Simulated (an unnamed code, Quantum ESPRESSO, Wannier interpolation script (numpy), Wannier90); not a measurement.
**TlBiSe2: topological class of the filled bands**

Aim: the topological invariants of the filled bands of TlBiSe2 with spin–orbit coupling.

Main program and level: unnamed code; PBE, plane waves, spinors with spin–orbit coupling.

**1. The structure**

The structure is trigonal, space group R-3m (No. 166). Conventional cell: a = 4.282 Å, b = 4.282 Å, c = 22.755 Å, α = 90.00°, β = 90.00°, γ = 120.00°. Tl has 6 Se at 3.28 Å nearest. Bi has 6 Se at 2.97 Å nearest. Nearest to Se lie 3 Bi at 2.97 Å and 3 Tl at 3.28 Å. Farther neighbours and most contacts between anions are not listed.

The cell is taken from the Materials Project. The cell comes from a database of computed structures and need not be a phase that has been made.

**2. Self-consistent run, the unnamed code**

Spin–orbit coupling can change the order of the bands, so the run uses two-component states.

The input, input.yaml:

```yaml
crystal:
  lattice:
    - [2.1411642013, 1.236201728, 7.58498069]
    - [-2.1411642013, 1.236201728, 7.58498069]
    - [0.0, -2.472403456, 7.58498069]
  atoms:
    - { symbol: Tl, position: [0.5, 0.5, 0.5] }
    - { symbol: Bi, position: [0.0, 0.0, 0.0] }
    - { symbol: Se, position: [0.73880363, 0.73880363, 0.73880363] }
    - { symbol: Se, position: [0.26119637, 0.26119637, 0.26119637] }
kpoints:
  mp_grid: { grid: [5, 5, 5] }
  band_path:
    path:
      - [0.0, 0.0, 0.0]
      - [0.5, 0.5, 0.5]
      - [0.8156249679, 0.1843750321, 0.5]
      - [0.5, -0.1843750321, 0.1843750321]
      - [0.5, 0.0, 0.0]
      - [0.0, 0.0, 0.0]
    npoints: 15
scf:
  occupations: { method: fermi_dirac, width: 0.05 }
  n_extra_bands: 14
  max_iter: 120
hamiltonian:
  xc: pbe
magnetization:
  noncollinear: true
  spin_orbit: true
output:
  write_bands: true
  eigenvalues: true
checkpoint:
  write: ck
```

Run with:

```
dft run input.yaml --threads 4 --pin off --max-ram 9216MiB --backend cpu --events-out ev --progress --plain --runs-dir out
```

Numbers of over 12 decimals in the logs are rounded to 6 here.

Output:

```text
[...]
k-point 0: bands = [... 56 lower, 6.9921, 6.9921, 7.9953, 7.9953, 8.2266, 8.2266, 9.6193, 9.6193, ... 10 higher]
  k-point 1: bands = [... 56 lower, 7.0328, 7.0328, 7.3385, 7.3385, 9.3040, 9.3040, 10.3427, 10.3427, ... 10 higher]
  k-point 2: bands = [... 56 lower, 6.3970, 6.3970, 6.5896, 6.5896, 9.9570, 9.9570, 10.6422, 10.6422, ... 10 higher]
  k-point 18: bands = [... 56 lower, 7.1209, 7.1209, 7.8598, 7.8598, 8.8420, 8.8420, 10.2275, 10.2275, ... 10 higher]
[key lines of the parts left out:]
SCF converged after 9 iterations
Magnetization: |M| = 0.0000 μB,  M = (+0.0000, +0.0000, +0.0000) μB
Free energy (F): -34858.319916 eV
Fermi energy:    8.122081 eV
```

The job ended after 19 s (4 threads of Intel Xeon 6975P-C (Granite Rapids), shared host; peak memory 1.3 GiB).

This step gave:

| Property | Result |
| --- | --- |
| Fermi energy | 8.122 eV |
| gap, the smaller of mesh and path | 0.229 eV |

The run, held to time reversal, converged; its Fermi energy lies at 8.12 eV on this program's zero.

**3. Topological invariants**

The run restarts from the converged density, follows the filled states over planes of the zone, and reads parities where the symmetry of the state allows it.

input.yaml, the sections that differ from step 2:

```yaml
kpoints:
  mp_grid: { grid: [5, 5, 5] }
checkpoint:
  read: ck
output:
  topological_invariants: true
# crystal, scf, hamiltonian, magnetization: as in step 2
```

Output:

```text
[...]
Crystal: 4 atoms, lattice volume = 120.461 Å³
Basis set: ecut = 420 eV, 2347 PW (Γ), FFT grids on a1−a3, a2−a3, a3
Bands: 74, of which v1, the nominal top of the filled ones, is band 60 counted from 1 (59 counted from 0)
Symmetry: 12 space group operations + 12 with time reversal
[...]
k-points: 19 of 125
[...]
Z2 = 1;(000), z4 = 1
  bands 60 and 61 are separated throughout the zone, as estimated from the states at the SCF's k-points
  smallest direct gap kept (no minimum is searched for): 0.2313 eV, known to 6.3e-4 eV, at k = (0.0000, 0.0000, 0.0000) in reciprocal vectors
  plane       ν
  k1 = 0      1
  k1 = 1/2    0
  k2 = 0      1
  k2 = 1/2    0
  k3 = 0      1
  k3 = 1/2    0
[key lines of the parts left out:]
Converged-ψ floor refinement (derivative, response, wavefunction or occupation consumer): ⟨swp⟩=6.7  Hψ=6176  notcnv=0
SCF converged after 2 iterations
Magnetization: |M| = 0.0000 μB,  M = (+0.0000, +0.0000, +0.0000) μB
Free energy (F): -34858.319916 eV
Fermi energy:    8.122087 eV
```

Wall time 67 s (4 threads); peak memory 1.9 GiB.

Planes of the zone:

| normal | place | result |
| --- | --- | --- |
| b1 | centre | ν = 1 |
| b1 | face | ν = 0 |
| b2 | centre | ν = 1 |
| b2 | face | ν = 0 |
| b3 | centre | ν = 1 |
| b3 | face | ν = 0 |

Odd-parity filled bands at the time-reversal-invariant points:

| k | odd bands |
| --- | --- |
| (0.0, 0.0, 0.0) | 20 |
| (0.0, 0.0, 0.5) | 30 |
| (0.0, 0.5, 0.0) | 30 |
| (0.0, 0.5, 0.5) | 18 |
| (0.5, 0.0, 0.0) | 30 |
| (0.5, 0.0, 0.5) | 18 |
| (0.5, 0.5, 0.0) | 18 |
| (0.5, 0.5, 0.5) | 30 |

A strong index of 1 means protected surface states on every face.

**4. What came out**

- direct gap between filled and empty bands: open
- Z₂ indices: 1;(000)
- Z₄ index from parities: 1

What this shows: A strong index of 1 means protected surface states on every face. Semilocal functionals can invert narrow gaps falsely. The cell comes from a database of computed structures and need not be a phase that has been made.

[Logs and program files are shortened in this print: banners, set-up blocks, solver, clock and traceback lines can be left out without a mark of their own.]

[Logs are printed without paths, hosts, clocks, repeated set-up lines and the standing remarks that a program may print on its own settings, such as how far it seeks lower states.]

[Hosts, paths, dates, database ids (printed as entryN), source tags and the programs' standing remarks are cut or masked in the printed files.]

[Where a cell is said to come from a database of computed structures, the database is the Materials Project.]

[Lattice constants of own cells that a recipe calls measured were typed without a cited source.]

[This study's Quantum ESPRESSO runs used version 7.5.]
